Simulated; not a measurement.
# Collinear magnetic orders of CeAl3Au, part 3 of 3

Wanted: the moments of CeAl3Au and the energy of each order that was tried.

Plane-wave spin-polarised DFT; first run at PBE with U = 6 eV on Ce f; each input names its own settings.

So far, largest site moment (μB): step 2 (start 1: ferro +) 0.993; step 3 (order 2, typed as antiferro q=(0,1/2,0) +−) 0.997; step 5 (run 4 (antiferro q=(1/2,1/2,1/2) +−)) 0.995.

In doubt: a part-filled 4f shell, where there is one, can sit in one of many states (step 6), so energies may not be the lowest and differences between runs may mislead; couplings from runs with rigid moments are approximate, which bears on exchange couplings and what follows from them; derivatives with an open 4f shell can jump between states (in some of the runs), which bears on exchange couplings and what follows from them.

### Step 6. Run 5 (ferro +)

Level of this step: PBE with U = 6 eV on Ce f; plane-wave spin-polarised DFT, collinear, default PAW files, self-consistent single point.

The same order again, its shells started from the orbital state of the lowest run.

File input.yaml:

```yaml
crystal:
  lattice:
    - [-2.15886295, 2.15886295, 5.45420408]
    - [2.15886295, -2.15886295, 5.45420408]
    - [2.15886295, 2.15886295, -5.45420408]
  atoms:
    - { symbol: Ce, position: [0.99125954, 0.99125954, 0.0], spin: 1.0 }
    - { symbol: Al, position: [0.4014362, 0.4014362, 0.0] }
    - { symbol: Al, position: [0.25298716, 0.75298716, 0.5] }
    - { symbol: Al, position: [0.75298716, 0.25298716, 0.5] }
    - { symbol: Au, position: [0.62932994, 0.62932994, 0.0] }
magnetization:
  spin_polarized: true
kpoints:
  mp_grid: { grid: [12, 12, 12] }
hamiltonian:
  xc: pbe
  hubbard:
    occupation_matrices:
      a0_more:
        matrix:
          - [0.0049, 0.0, 0.0, 0.0, 0.0, 0.0, 0.0]
          - [0.0, 0.003, 0.0, 0.0, 0.0, 0.0007, 0.0]
          - [0.0, 0.0, 0.003, 0.0, 0.0002, 0.0, -0.0007]
          - [0.0, 0.0, 0.0, 0.005, 0.0, 0.0, 0.0]
          - [0.0, 0.0, 0.0002, 0.0, 0.9908, 0.0, -0.0001]
          - [0.0, 0.0007, 0.0, 0.0, 0.0, 0.0036, 0.0]
          - [0.0, 0.0, -0.0007, 0.0, -0.0001, 0.0, 0.0036]
      a0_less:
        matrix:
          - [0.0045, 0.0, 0.0, 0.0, 0.0, 0.0, 0.0]
          - [0.0, 0.0028, 0.0, 0.0, 0.0, 0.0006, 0.0]
          - [0.0, 0.0, 0.0028, 0.0, 0.0, 0.0, -0.0006]
          - [0.0, 0.0, 0.0, 0.0047, 0.0, 0.0, 0.0]
          - [0.0, 0.0, 0.0, 0.0, 0.0044, 0.0, 0.0]
          - [0.0, 0.0006, 0.0, 0.0, 0.0, 0.0034, 0.0]
          - [0.0, 0.0, -0.0006, 0.0, 0.0, 0.0, 0.0034]
    sites:
      - { site: 0, l: f, u_eff: 6.0, starting_ns: [{ spin: up, occupation_matrix: a0_more }, { spin: down, occupation_matrix: a0_less }] }
scf:
  occupations: { method: fermi_dirac, width: 0.05 }
  lower_state_search: "off"
checkpoint:
  write: ground.run
  compress: false
  write_wavefunctions: false
  write_every: 100000
```

The run is started by

```
> dft run input.yaml --threads 4 --pin off --max-ram 8192MiB --backend cpu --events-out ev --progress --plain --runs-dir out
```

Numbers of over 12 decimals in the logs are rounded to 6 here.

Log:

```text
[...]
Crystal: 5 atoms, lattice volume = 101.681 Å³
Basis set: ecut = 420 eV, 1987 PW (Γ), FFT grids on a1+a3, a2+a3, a3
Bands: 26, of which v1, the nominal top of the filled ones, is band 20 counted from 1 (19 counted from 0)
Symmetry: 2 space group operations
k-points: 476 of 1728 (time reversal used)
[...]
k-point 1 ↑: bands = [... 16 lower, 8.3303, 9.2367, 10.0390, 10.5563, 12.0242, 12.6508, 13.1344, 13.6234, ... 6 higher]
  k-point 2 ↑: bands = [... 16 lower, 8.3208, 8.6226, 10.2115, 10.6638, 10.8601, 13.0760, 13.3300, 14.2497, ... 6 higher]
  k-point 475 ↓: bands = [... 16 lower, 10.0429, 10.1841, 11.7166, 12.0813, 12.5097, 12.5097, 13.8040, 14.0397, ... 6 higher]
Occupation matrices written to <dir>
[key lines of the parts left out:]
SCF converged after 13 iterations (11 of them on 26 bands)
Magnetization: 1.0155 μB (20.5078 up, 19.4922 down)
Free energy (F): -21339.871083 eV
Fermi energy:    11.383336 eV
```

The job ended after 2.4 min (4 threads of Arm Neoverse V2, shared host; peak memory 2.7 GiB; 9.2 min of CPU time).

The run ends ferromagnetic, with moments up to 0.993 μB.

It ends on the same state as the earlier run of this order.

### Step 7. Ranking

Lowest of the starts tried; no proof of the ground state. Ranking, by row:

| typed order | final state | order kept | energy over the lowest (meV an atom) | energy (meV a magnetic atom) | largest moment (μB) | net moment (μB a cell) | atoms |
| --- | --- | --- | --- | --- | --- | --- | --- |
| antiferro q=(0,1/2,0) +- | antiferromagnetic | yes | 0 | 0 | 0.997 | 0 | 10 |
| antiferro q=(1/2,1/2,1/2) +- | antiferromagnetic | yes | 0.015 | 0.075 | 0.995 | 0 | 10 |
| ferro + | ferromagnetic | yes | 0.036 | 0.181 | 0.993 | 1.016 | 5 |

### Step 8. Against a Heisenberg model

Couplings from a run on the lowest state (rigid moments), for some of the shells:

| pair | distance (Å) | mean J (meV) | range within the shell (meV) |
| --- | --- | --- | --- |
| Ce–Ce | 4.32 | -0.0132 | 0 |
| Ce–Ce | 6.11 | 0.0059 | 0 |
| Ce–Ce | 6.25 | 0.00381 | 0 |
| Ce–Ce | 8.64 | -0.00698 | 0 |
| Ce–Ce | 8.74 | -0.00921 | 0 |
| Ce–Ce | 9.65 | -0.00168 | 0 |
| Ce–Ce | 10.66 | 0.00536 | 0 |

With E = −Σ J e·e over ordered pairs, summed pair by pair out to 10.91 Å, the orders cost (meV a magnetic atom):

| typed order | self-consistent | from the couplings |
| --- | --- | --- |
| antiferro q=(0,1/2,0) +- | 0.0 | 0.0 |
| antiferro q=(1/2,1/2,1/2) +- | 0.1 | 0.0 |
| ferro + | 0.2 | 0.1 |

### Step 9. Outcome

```yaml
lowest_state_found: antiferromagnetic (typed antiferro q=(0,1/2,0) +−)
largest_site_moment_in_that_state: 0.997 μB
net_moment_a_cell_in_that_state: 0 μB
next_state: antiferromagnetic, 0.0753 meV a magnetic atom higher
```

What this shows: Of the runs that finished, the antiferromagnetic state from the start «antiferro q=(0,1/2,0) +−» lies lowest, with moments up to 0.997 μB, 0.075 meV a magnetic atom below the next, another antiferromagnetic state. The two lowest states lie so close that the mesh, the functional or spin–orbit coupling could swap them. The moments on Ce change by no more than 1 % between the orders, so they keep their size. A coupling run on the lowest state with moments reads a negative rotation (-0.37 meV a cell at q = (0.00, 0.00, 0.29) of its cell, a point of a coarse mesh), so another order, collinear or not, may lie lower; for orders in the ranking the self-consistent energies outweigh this reading. The couplings rank the orders otherwise than the self-consistent runs; why was not tested. Not in the ranking, since the run did not finish: «antiferro q=(0,0,1/2) +−».

What this leaves open: Only free energies at a smearing of 0.05 eV are compared; with states at the Fermi level the differences shift at zero width. Only the starts of this study were tried, which is no proof of the ground state: further patterns and wavevectors are not in the ranking. Computed site moments are spin alone, inside a sphere; measured ones hold the orbital part as well. The cell is a computed entry of a database, at its computed volume; whether it is the phase that this substance takes at low temperature was not checked, so the results belong to this structure alone. The program's own search for lower states was off in the run that this rests on. Compounds of Ce, Sm and Yb can be of mixed valence; a U then imposes a local moment that the real crystal need not have. Open f shells have many stationary orbital fillings and no spin–orbit coupling acts here, so the state need not be the lowest and spin-only moments miss the orbital part.

Comparison with the measured values:

| quantity | measured | PBE with U = 6 eV on Ce f |
| --- | --- | --- |
| moment (Ce) (μB) | 1.05 | 1.00 (-5.0 %) |

Measured values from arxiv:1501.00286 (2015).

Verdict: The moment is off by -5.0 %. No cell relaxation is part of this session.

[Logs and program files are shortened in this print: banners, set-up blocks, solver, clock and traceback lines can be left out without a mark of their own.]

[Logs are printed without paths, hosts, clocks, repeated set-up lines and the standing remarks that a program may print on its own settings, such as how far it seeks lower states.]

[Hosts, paths, dates, database ids (printed as entryN), source tags and the programs' standing remarks are cut or masked in the printed files.]

[Where a cell is said to come from a database of computed structures, the database is the Materials Project.]
